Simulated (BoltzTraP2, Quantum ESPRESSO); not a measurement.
# Strain and the band edges of NaCl

Aim: how do the band edges of NaCl move and split under small strains?

Calculated with Quantum ESPRESSO 7.5; DFT PBE, scalar-relativistic, plane waves, PseudoDojo norm-conserving pseudopotentials.

The database entry behind the starting cell differs from later determinations by our own check (an axis about 0.4 % short against later determinations), so it need not match the best structure at ambient conditions.

## Step 1: Starting point

Symmetry: Fm-3m, No. 225, cubic system. Conventional cell: a = 5.620 Å, b = 5.620 Å, c = 5.620 Å, α = 90.00°, β = 90.00°, γ = 90.00°. Nearest to Na lie 6 Cl at 2.81 Å. Nearest to Cl lie 6 Na at 2.81 Å. Farther neighbours and most contacts between anions are not listed.

## Step 2: Ground state

The self-consistent density of the unstrained cell, on which its band runs build.

File scf.in:

```
 &control
    calculation='scf',
    prefix='x',
    outdir='./tmp',
    pseudo_dir='./pseudo',
    tprnfor=.true.,
    tstress=.true.,
 /
 &system
    ibrav=0,
    nat=2,
    ntyp=2,
    ecutwfc=88.0,
    occupations='fixed',
    nbnd=10,
 /
 &electrons
    conv_thr=1.0d-12,
    mixing_beta=0.7,
    electron_maxstep=100,
 /
ATOMIC_SPECIES
 Na     22.9898  Na.upf
 Cl     35.4500  Cl.upf
CELL_PARAMETERS angstrom
     0.000000000    2.810000000    2.810000000
     2.810000000    0.000000000    2.810000000
     2.810000000    2.810000000    0.000000000
ATOMIC_POSITIONS crystal
 Na     0.000000000   0.000000000   0.000000000
 Cl     0.500000000   0.500000000   0.500000000
K_POINTS automatic
 8 8 8 0 0 0
```

Command:

```console
OMP_NUM_THREADS=1 mpirun -n 8 pw.x -nk 8 -in scf.in > scf.out
```

What it wrote:

```text
Program PWSCF v.7.5

     This program is part of the open-source Quantum ESPRESSO suite
     for quantum simulation of materials; please cite
         "P. Giannozzi et al., J. Phys.:Condens. Matter 21 395502 (2009);
         "P. Giannozzi et al., J. Phys.:Condens. Matter 29 465901 (2017);
         "P. Giannozzi et al., J. Chem. Phys. 152 154105 (2020);
     in publications or presentations arising from this work. More details at

     Message from routine setup:
[...]
Total force =     0.000000     Total SCF correction =     0.000000

     Computing stress (Cartesian axis) and pressure

          total   stress  (Ry/bohr**3)                   (kbar)     P=       10.70
   0.00007276  -0.00000000  -0.00000000           10.70       -0.00       -0.00
  -0.00000000   0.00007276  -0.00000000           -0.00       10.70       -0.00
  -0.00000000  -0.00000000   0.00007276           -0.00       -0.00       10.70

     Writing all to output data dir ./tmp/x.save/ :
     XML data file, charge density, pseudopotentials, collected wavefunctions

   JOB DONE.
[key lines of the parts left out:]
!    total energy              =    -124.49261760 Ry
convergence has been achieved in  11 iterations
```

It took 4.2 s on 8 MPI ranks of Arm Neoverse V2, shared host; peak memory 0.08 GiB.

This step gave:

```
free energy                  : -1693.8084 eV
energy per atom              : -846.9042 eV
volume per atom              : 22.19 Å³
pressure                     : 1.070 GPa
gap on the ground-state mesh : 5.150 eV
```

At this level the gap is 5.15 eV on the k-mesh of the self-consistent run, which can miss the band edges.

## Step 3: Effective masses

Central differences along 13 directions give the curvature at each extremum. Two step lengths are used, which the caption names.

File bands.in:

```
 &control
  verbosity = 'high'
    calculation='bands',
    prefix='x',
    outdir='./tmp',
    pseudo_dir='./pseudo',
 /
 &system
  nbnd = 16
    ibrav=0,
    nat=2,
    ntyp=2,
    ecutwfc=88.0,
    occupations='fixed',
 /
 &electrons
  diago_full_acc = .true.
  diago_thr_init = 1.0d-9
    conv_thr=1.0d-12,
    mixing_beta=0.7,
    electron_maxstep=100,
 /
ATOMIC_SPECIES
 Na     22.9898  Na.upf
 Cl     35.4500  Cl.upf
CELL_PARAMETERS angstrom
     0.000000000    2.810000000    2.810000000
     2.810000000    0.000000000    2.810000000
     2.810000000    2.810000000    0.000000000
ATOMIC_POSITIONS crystal
 Na     0.000000000   0.000000000   0.000000000
 Cl     0.500000000   0.500000000   0.500000000
K_POINTS crystal
 106
   0.000000000  0.000000000  0.000000000 1
   0.000000000  0.003577803  0.003577803 1
   0.003577803  0.000000000  0.003577803 1
   0.003577803  0.003577803  0.000000000 1
   0.002529889  0.002529889  0.005059778 1
  -0.002529889  0.002529889  0.000000000 1
   0.002529889  0.005059778  0.002529889 1
  -0.002529889  0.000000000  0.002529889 1
      [... 98 more points cut here ...]
```

Command:

```console
OMP_NUM_THREADS=1 mpirun -n 8 pw.x -nk 8 -in bands.in > bands.out
```

What it wrote:

```text
[banner, memory and clock lines left out]
Program PWSCF v.7.5

     Atomic positions and unit cell read from directory:
     ./tmp/x.save/

     Message from routine setup:
     using ibrav=0 with symmetry is DISCOURAGED, use correct ibrav instead

     G-vector sticks info

     bravais-lattice index     =            0
     lattice parameter (alat)  =       7.5097  a.u.
     unit-cell volume          =     299.4646 (a.u.)^3
     number of atoms/cell      =            2
     number of atomic types    =            2
     number of electrons       =        16.00
[...]
k = 0.0051-0.0000 0.0000 (  4279 PWs)   bands (ev):

   -47.7594 -19.6838 -19.6838 -19.6838 -11.5394   1.1407   1.1410   1.1410
[...]
k =-0.0000 0.0051 0.0000 (  4279 PWs)   bands (ev):

[...]
k = 0.0000-0.0000 0.0051 (  4279 PWs)   bands (ev):

[...]
[... levels at further points cut ...]
          k = 0.0110-0.0110-0.0110 (  4243 PWs)   bands (ev):

   -47.7594 -19.6839 -19.6838 -19.6838 -11.5387   1.1346   1.1404   1.1404
     6.2995  12.1919  12.2064  12.2064  14.2891  14.2891  16.1052  18.3600

     XML data file, pseudopotentials, collected wavefunctions
```

It took 8.1 s on 8 MPI ranks; peak memory 0.09 GiB; 64 s of CPU time.

This step gave:

```
gap                             : 5.150 eV
least direct gap at the extrema : 5.150 eV
```

Principal masses from central differences at 0.008 and 0.03 1/Å; none where several bands meet, where no mass tensor could be fitted or where the gap at the point is too small for a parabola; 0.04 and 0.08 1/Å away from Γ, where the plane-wave count jumps with k. Band extrema:

```csv
band,point,k1,k2,k3,valleys in the zone,degeneracy,E - E_VBM (eV),direct gap there (eV),m1 (m_e),m2 (m_e),m3 (m_e),DOS mass of one valley (m_e),conductivity mass (m_e),non-parabolicity (1/eV)
conduction,Γ,0,0,0,1,1,5.15,5.15,0.398,0.398,0.398,0.398,0.398,-
valence,Γ,0,0,0,1,3,0,5.15,-,-,-,-,-,-
```

The refined gap is 5.150 eV, within a few meV of the value on the ground-state mesh. The valence top is threefold here, which spin–orbit coupling would split.

## Step 4: Ground state of the strained cell: uniform, +1 %

Uniform scaling of the cell gives the volume potentials and the stiffness against it.

The cell differs from the one that the last finished run ended in (a 3.974 → 4.014 Å, b 3.974 → 4.014 Å, c 3.974 → 4.014 Å).

Edit scf.in of step 2 so:

```diff
@@ -17,3 +17,3 @@
  &electrons
-    conv_thr=1.0d-12,
+    conv_thr=1.0d-10,
     mixing_beta=0.7,
@@ -25,5 +25,5 @@
 CELL_PARAMETERS angstrom
-     0.000000000    2.810000000    2.810000000
-     2.810000000    0.000000000    2.810000000
-     2.810000000    2.810000000    0.000000000
+     0.000000000    2.838100000    2.838100000
+     2.838100000    0.000000000    2.838100000
+     2.838100000    2.838100000    0.000000000
 ATOMIC_POSITIONS crystal
@@ -32,2 +32,2 @@
 K_POINTS automatic
- 8 8 8 0 0 0
+ 6 6 6 0 0 0
```

Command:

```console
OMP_NUM_THREADS=1 mpirun -n 8 pw.x -nk 8 -in scf.in > scf.out
```

What it wrote:

```text
[banner, memory and clock lines left out]
Program PWSCF v.7.5

     Message from routine setup:
     using ibrav=0 with symmetry is DISCOURAGED, use correct ibrav instead

     G-vector sticks info

     bravais-lattice index     =            0
     lattice parameter (alat)  =       7.5848  a.u.
     unit-cell volume          =     308.5387 (a.u.)^3
     number of atoms/cell      =            2
     number of atomic types    =            2
     number of electrons       =        16.00
[...]
atom    2 type  2   force =    -0.00000000   -0.00000000    0.00000000

     Total force =     0.000000     Total SCF correction =     0.000000

     Computing stress (Cartesian axis) and pressure

          total   stress  (Ry/bohr**3)                   (kbar)     P=        2.74
   0.00001865  -0.00000000  -0.00000000            2.74       -0.00       -0.00
  -0.00000000   0.00001865  -0.00000000           -0.00        2.74       -0.00
   0.00000000   0.00000000   0.00001865            0.00        0.00        2.74

     XML data file, charge density, pseudopotentials, collected wavefunctions
[key lines of the parts left out:]
!    total energy              =    -124.49302575 Ry
convergence has been achieved in   9 iterations
```

Run time: 2.5 s. Hardware: 8 MPI ranks; peak memory 0.39 GiB; 19 s of CPU time.

The run ends at a pressure of 0.27 GPa.

## Step 5: Strained cell: uniform, +1 %

The levels at the band extrema in this cell.

File bands.in:

```
 &control
  verbosity = 'high'
    calculation='bands',
    prefix='x',
    outdir='./tmp',
    pseudo_dir='./pseudo',
 /
 &system
  nbnd = 16
    ibrav=0,
    nat=2,
    ntyp=2,
    ecutwfc=88.0,
    occupations='fixed',
 /
 &electrons
  diago_full_acc = .true.
  diago_thr_init = 1.0d-9
    conv_thr=1.0d-10,
    mixing_beta=0.7,
    electron_maxstep=100,
 /
ATOMIC_SPECIES
 Na     22.9898  Na.upf
 Cl     35.4500  Cl.upf
CELL_PARAMETERS angstrom
     0.000000000    2.838100000    2.838100000
     2.838100000    0.000000000    2.838100000
     2.838100000    2.838100000    0.000000000
ATOMIC_POSITIONS crystal
 Na     0.000000000   0.000000000   0.000000000
 Cl     0.500000000   0.500000000   0.500000000
K_POINTS crystal
 2
   0.000000000  0.000000000  0.000000000 1
   0.000000000  0.000000000  0.000000000 1
```

Command:

```console
OMP_NUM_THREADS=1 mpirun -n 8 pw.x -nk 8 -in bands.in > bands.out
```

What it wrote:

```text
[banner, memory and clock lines left out]
Program PWSCF v.7.5

     Atomic positions and unit cell read from directory:
     ./tmp/x.save/

     Message from routine setup:
     using ibrav=0 with symmetry is DISCOURAGED, use correct ibrav instead

     Message from routine divide_et_impera:
     suboptimal parallelization: some nodes have no k-points

     G-vector sticks info

     bravais-lattice index     =            0
     lattice parameter (alat)  =       7.5848  a.u.
     unit-cell volume          =     308.5387 (a.u.)^3
     number of atoms/cell      =            2
[...]
Band Structure Calculation
     Davidson diagonalization with overlap

     Computing kpt #:     1  of     1 on this pool

     ethr =  1.00E-09,  avg # of iterations = 22.0

     End of band structure calculation

          k = 0.0000 0.0000 0.0000 (  4285 PWs)   bands (ev):

   -48.0420 -19.9645 -19.9645 -19.9645 -11.6975   0.9169   0.9169   0.9169
     5.9521  11.9498  11.9498  11.9498  14.0061  14.0061  15.7412  17.8527

          k = 0.0000 0.0000 0.0000 (  4285 PWs)   bands (ev):

   -48.0420 -19.9645 -19.9645 -19.9645 -11.6975   0.9169   0.9169   0.9169
     5.9521  11.9498  11.9498  11.9498  14.0061  14.0061  15.7412  17.8527

     XML data file, pseudopotentials, collected wavefunctions
```

It took 1.2 s on 8 MPI ranks; peak memory 0.39 GiB.

From the highest filled level of the list; bands 1 to 8 are filled. Levels at the listed points:

```csv
k1,k2,k3,band 6 (eV),band 7 (eV),band 8 (eV),band 9 (eV),band 10 (eV),band 11 (eV)
0,0,0,0,0,0,5.035,11.03,11.03
0,0,0,0,0,0,5.035,11.03,11.03
```

## Step 6: Ground state of the strained cell: uniform, -1 %

The opposite sign, so that central differences cancel the even orders.

The cell differs from the one that the last finished run ended in (a 4.014 → 3.934 Å, b 4.014 → 3.934 Å, c 4.014 → 3.934 Å).

Edit scf.in of step 4 so:

```diff
@@ -25,5 +25,5 @@
 CELL_PARAMETERS angstrom
-     0.000000000    2.838100000    2.838100000
-     2.838100000    0.000000000    2.838100000
-     2.838100000    2.838100000    0.000000000
+     0.000000000    2.781900000    2.781900000
+     2.781900000    0.000000000    2.781900000
+     2.781900000    2.781900000    0.000000000
 ATOMIC_POSITIONS crystal
```

Command:

```console
OMP_NUM_THREADS=1 mpirun -n 8 pw.x -nk 8 -in scf.in > scf.out
```

What it wrote:

```text
[banner, memory and clock lines left out]
Program PWSCF v.7.5

     Message from routine setup:
     using ibrav=0 with symmetry is DISCOURAGED, use correct ibrav instead

     G-vector sticks info

     bravais-lattice index     =            0
     lattice parameter (alat)  =       7.4346  a.u.
     unit-cell volume          =     290.5702 (a.u.)^3
     number of atoms/cell      =            2
     number of atomic types    =            2
     number of electrons       =        16.00
[...]
atom    2 type  2   force =    -0.00000000   -0.00000000    0.00000000

     Total force =     0.000000     Total SCF correction =     0.000000

     Computing stress (Cartesian axis) and pressure

          total   stress  (Ry/bohr**3)                   (kbar)     P=       19.89
   0.00013522  -0.00000000  -0.00000000           19.89       -0.00       -0.00
  -0.00000000   0.00013522  -0.00000000           -0.00       19.89       -0.00
  -0.00000000  -0.00000000   0.00013522           -0.00       -0.00       19.89

     XML data file, charge density, pseudopotentials, collected wavefunctions
[key lines of the parts left out:]
!    total energy              =    -124.49169669 Ry
convergence has been achieved in   9 iterations
```

Wall time 2.4 s (8 MPI ranks); peak memory 0.39 GiB.

The run ends at a pressure of 1.99 GPa.

## Step 7: Strained cell: uniform, -1 %

Edit bands.in of step 5 so:

```diff
@@ -26,5 +26,5 @@
 CELL_PARAMETERS angstrom
-     0.000000000    2.838100000    2.838100000
-     2.838100000    0.000000000    2.838100000
-     2.838100000    2.838100000    0.000000000
+     0.000000000    2.781900000    2.781900000
+     2.781900000    0.000000000    2.781900000
+     2.781900000    2.781900000    0.000000000
 ATOMIC_POSITIONS crystal
```

Command:

```console
OMP_NUM_THREADS=1 mpirun -n 8 pw.x -nk 8 -in bands.in > bands.out
```

What it wrote:

```text
[banner, memory and clock lines left out]
Program PWSCF v.7.5

     Atomic positions and unit cell read from directory:
     ./tmp/x.save/

     Message from routine setup:
     using ibrav=0 with symmetry is DISCOURAGED, use correct ibrav instead

     Message from routine divide_et_impera:
     suboptimal parallelization: some nodes have no k-points

     G-vector sticks info

     bravais-lattice index     =            0
     lattice parameter (alat)  =       7.4346  a.u.
     unit-cell volume          =     290.5702 (a.u.)^3
     number of atoms/cell      =            2
[...]
Band Structure Calculation
     Davidson diagonalization with overlap

     Computing kpt #:     1  of     1 on this pool

     ethr =  1.00E-09,  avg # of iterations = 24.0

     End of band structure calculation

          k = 0.0000 0.0000 0.0000 (  4015 PWs)   bands (ev):

   -47.4687 -19.3952 -19.3952 -19.3952 -11.3745   1.3769   1.3769   1.3769
     6.6473  12.4647  12.4647  12.4647  14.5931  14.5931  16.4421  18.8958

          k = 0.0000 0.0000 0.0000 (  4015 PWs)   bands (ev):

   -47.4687 -19.3952 -19.3952 -19.3952 -11.3745   1.3769   1.3769   1.3769
     6.6473  12.4647  12.4647  12.4647  14.5931  14.5931  16.4421  18.8958

     XML data file, pseudopotentials, collected wavefunctions
```

The job ended after 1.2 s (8 MPI ranks; peak memory 0.39 GiB; 8.8 s of CPU time).

From the highest filled level of the list; bands 1 to 8 are filled. Levels at the listed points:

```csv
k1,k2,k3,band 6 (eV),band 7 (eV),band 8 (eV),band 9 (eV),band 10 (eV),band 11 (eV)
0,0,0,0,0,0,5.27,11.09,11.09
0,0,0,0,0,0,5.27,11.09,11.09
```

## Step 8: Ground state of the strained cell: along z, +1 %

A stretch along z lowers the symmetry: it can split degenerate edges and shift valleys on the z axis against those on x and y.

The cell differs from the one that the last finished run ended in (a 3.934 → 3.994 Å, b 3.934 → 3.994 Å, c 3.934 → 3.974 Å, γ 60.0 → 59.7°).

Edit scf.in of step 6 so:

```diff
@@ -25,5 +25,5 @@
 CELL_PARAMETERS angstrom
-     0.000000000    2.781900000    2.781900000
-     2.781900000    0.000000000    2.781900000
-     2.781900000    2.781900000    0.000000000
+     0.000000000    2.810000000    2.838100000
+     2.810000000    0.000000000    2.838100000
+     2.810000000    2.810000000    0.000000000
 ATOMIC_POSITIONS crystal
```

Command:

```console
OMP_NUM_THREADS=1 mpirun -n 8 pw.x -nk 8 -in scf.in > scf.out
```

What it wrote:

```text
[banner, memory and clock lines left out]
Program PWSCF v.7.5

     Message from routine setup:
     using ibrav=0 with symmetry is DISCOURAGED, use correct ibrav instead

     G-vector sticks info

     bravais-lattice index     =            0
     lattice parameter (alat)  =       7.5473  a.u.
     unit-cell volume          =     302.4593 (a.u.)^3
     number of atoms/cell      =            2
     number of atomic types    =            2
     number of electrons       =        16.00
[...]
atom    2 type  2   force =     0.00000000    0.00000000   -0.00000000

     Total force =     0.000000     Total SCF correction =     0.000000

     Computing stress (Cartesian axis) and pressure

          total   stress  (Ry/bohr**3)                   (kbar)     P=        8.00
   0.00006378  -0.00000000  -0.00000000            9.38       -0.00       -0.00
  -0.00000000   0.00006378   0.00000000           -0.00        9.38        0.00
  -0.00000000   0.00000000   0.00003557           -0.00        0.00        5.23

     XML data file, charge density, pseudopotentials, collected wavefunctions
[key lines of the parts left out:]
!    total energy              =    -124.49277753 Ry
convergence has been achieved in   9 iterations
```

The job ended after 3.7 s (8 MPI ranks; peak memory 0.39 GiB; 29 s of CPU time).

The run ends at a pressure of 0.80 GPa.

## Step 9: Strained cell: along z, +1 %

Edit bands.in of step 7 so:

```diff
@@ -26,5 +26,5 @@
 CELL_PARAMETERS angstrom
-     0.000000000    2.781900000    2.781900000
-     2.781900000    0.000000000    2.781900000
-     2.781900000    2.781900000    0.000000000
+     0.000000000    2.810000000    2.838100000
+     2.810000000    0.000000000    2.838100000
+     2.810000000    2.810000000    0.000000000
 ATOMIC_POSITIONS crystal
```

Command:

```console
OMP_NUM_THREADS=1 mpirun -n 8 pw.x -nk 8 -in bands.in > bands.out
```

What it wrote:

```text
[banner, memory and clock lines left out]
Program PWSCF v.7.5

     Atomic positions and unit cell read from directory:
     ./tmp/x.save/

     Message from routine setup:
     using ibrav=0 with symmetry is DISCOURAGED, use correct ibrav instead

     Message from routine divide_et_impera:
     suboptimal parallelization: some nodes have no k-points

     G-vector sticks info

     bravais-lattice index     =            0
     lattice parameter (alat)  =       7.5473  a.u.
     unit-cell volume          =     302.4593 (a.u.)^3
     number of atoms/cell      =            2
[...]
Band Structure Calculation
     Davidson diagonalization with overlap

     Computing kpt #:     1  of     1 on this pool

     ethr =  1.00E-09,  avg # of iterations = 30.0

     End of band structure calculation

          k = 0.0000 0.0000 0.0000 (  4281 PWs)   bands (ev):

   -47.8540 -19.7788 -19.7773 -19.7773 -11.5928   1.0627   1.0627   1.0705
     6.1765  12.0692  12.1430  12.1430  14.1396  14.2552  15.9711  18.0496

          k = 0.0000 0.0000 0.0000 (  4281 PWs)   bands (ev):

   -47.8540 -19.7788 -19.7773 -19.7773 -11.5928   1.0627   1.0627   1.0705
     6.1765  12.0692  12.1430  12.1430  14.1396  14.2552  15.9711  18.0496

     XML data file, pseudopotentials, collected wavefunctions
```

It took 1.2 s on 8 MPI ranks; peak memory 0.39 GiB.

From the highest filled level of the list; bands 1 to 8 are filled. Levels at the listed points:

```csv
k1,k2,k3,band 6 (eV),band 7 (eV),band 8 (eV),band 9 (eV),band 10 (eV),band 11 (eV)
0,0,0,-0.0078,-0.0078,0,5.106,11,11.07
0,0,0,-0.0078,-0.0078,0,5.106,11,11.07
```

## Step 10: Ground state of the strained cell: along z, -1 %

The same strain reversed: the difference of the two runs gives the linear term.

The cell differs from the one that the last finished run ended in (a 3.994 → 3.954 Å, b 3.994 → 3.954 Å, α 60.2 → 59.8°, β 60.2 → 59.8°, γ 59.7 → 60.3°).

Edit scf.in of step 8 so:

```diff
@@ -25,4 +25,4 @@
 CELL_PARAMETERS angstrom
-     0.000000000    2.810000000    2.838100000
-     2.810000000    0.000000000    2.838100000
+     0.000000000    2.810000000    2.781900000
+     2.810000000    0.000000000    2.781900000
      2.810000000    2.810000000    0.000000000
```

Command:

```console
OMP_NUM_THREADS=1 mpirun -n 8 pw.x -nk 8 -in scf.in > scf.out
```

What it wrote:

```text
[banner, memory and clock lines left out]
Program PWSCF v.7.5

     Message from routine setup:
     using ibrav=0 with symmetry is DISCOURAGED, use correct ibrav instead

     G-vector sticks info

     bravais-lattice index     =            0
     lattice parameter (alat)  =       7.4722  a.u.
     unit-cell volume          =     296.4700 (a.u.)^3
     number of atoms/cell      =            2
     number of atomic types    =            2
     number of electrons       =        16.00
[...]
atom    2 type  2   force =     0.00000000    0.00000000    0.00000000

     Total force =     0.000000     Total SCF correction =     0.000000

     Computing stress (Cartesian axis) and pressure

          total   stress  (Ry/bohr**3)                   (kbar)     P=       13.71
   0.00008219  -0.00000000  -0.00000000           12.09       -0.00       -0.00
  -0.00000000   0.00008219  -0.00000000           -0.00       12.09       -0.00
  -0.00000000  -0.00000000   0.00011516           -0.00       -0.00       16.94

     XML data file, charge density, pseudopotentials, collected wavefunctions
[key lines of the parts left out:]
!    total energy              =    -124.49233532 Ry
convergence has been achieved in   9 iterations
```

It took 3.7 s on 8 MPI ranks; peak memory 0.39 GiB.

The run ends at a pressure of 1.37 GPa.

[end of part 1 of 2]

[Launcher and loader lines and one remark on files are left out of these logs.]

[Logs are printed without paths, hosts, clocks, repeated set-up lines and the standing remarks that a program may print on its own settings, such as how far it seeks lower states.]

[Hosts, paths, dates, database ids (printed as entryN), source tags and the programs' standing remarks are cut or masked in the printed files.]
